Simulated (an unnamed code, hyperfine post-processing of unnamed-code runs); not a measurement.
# Reading the 7Li spectrum of Sr2LiFeO3F

Calculated values: DFT, PBE+U, plane-wave PAW, default files (PAW set soft_2), collinear spin, scalar-relativistic (unnamed code), contact and point-dipole shifts scaled to 320 K with Θ = 0 K (a pure Curie law); spin-only moments, above the ordering temperature.

```
Sr Fe F O Li
1.0
     8.02299    0.00000    0.00000
    -0.01373    4.09390    0.00000
    -0.06131   -0.02616    6.92821
Sr Fe F O Li
4 2 2 6 2
Direct
  0.20212 0.58949 0.73924
  0.70212 0.58949 0.73924
  0.20390 0.58944 0.25328
  0.70390 0.58944 0.25328
  0.45198 0.09053 0.99280
  0.95198 0.09053 0.99280
  0.20079 0.09067 0.46139
  0.70079 0.09067 0.46139
  0.45095 0.59107 0.51908
  0.95095 0.59107 0.51908
  0.45206 0.59034 0.02439
  0.95206 0.59034 0.02439
  0.20200 0.09017 0.96427
  0.70200 0.09017 0.96427
  0.45286 0.08865 0.49925
  0.95286 0.08865 0.49925
```

7Li MAS at 11.7 T (193.6 MHz), 60 kHz, 320 K; contact and dipolar shift alone, no orbital or quadrupolar part; lines under 1.5 % of the strongest are left out. NMR lines, with heights relative to the strongest:

```csv
position (ppm),intensity
-1379.9,4.0
-1070.0,24
-760.1,97
-450.3,100
-140.4,52
169.5,11
479.4,56
789.3,34
1099.2,24
1409.1,8.5
1719.0,2.7
```

Q: Find the isotropic shifts among the lines and assign them to the Li sites.

Sidebands are spaced by 310 ppm (the spinning rate over the resonance of 193.6 MHz). An isotropic line need not be the tallest: it is the area-weighted centre of its own family of sidebands, and the one that stays put when the rate is changed. Isotropic shifts: -140 ppm for atom 15 and the 1 atom equivalent to it (no Fe linked through a nearest anion), reduced anisotropy 1549 ppm.

The run (unnamed code, SCF and fields at the nuclei, PBE+U, spin-polarised, Sr2LiFeO3F, 16 atoms, k-mesh 3×6×4, cutoff 420 eV) took 1.7 min on 4 threads of Arm Neoverse V1, shared host.

[Logs are printed without paths, hosts, clocks, repeated set-up lines and the standing remarks that a program may print on its own settings, such as how far it seeks lower states.]

[Hosts, paths, dates, database ids (printed as entryN), source tags and the programs' standing remarks are cut or masked in the printed files.]
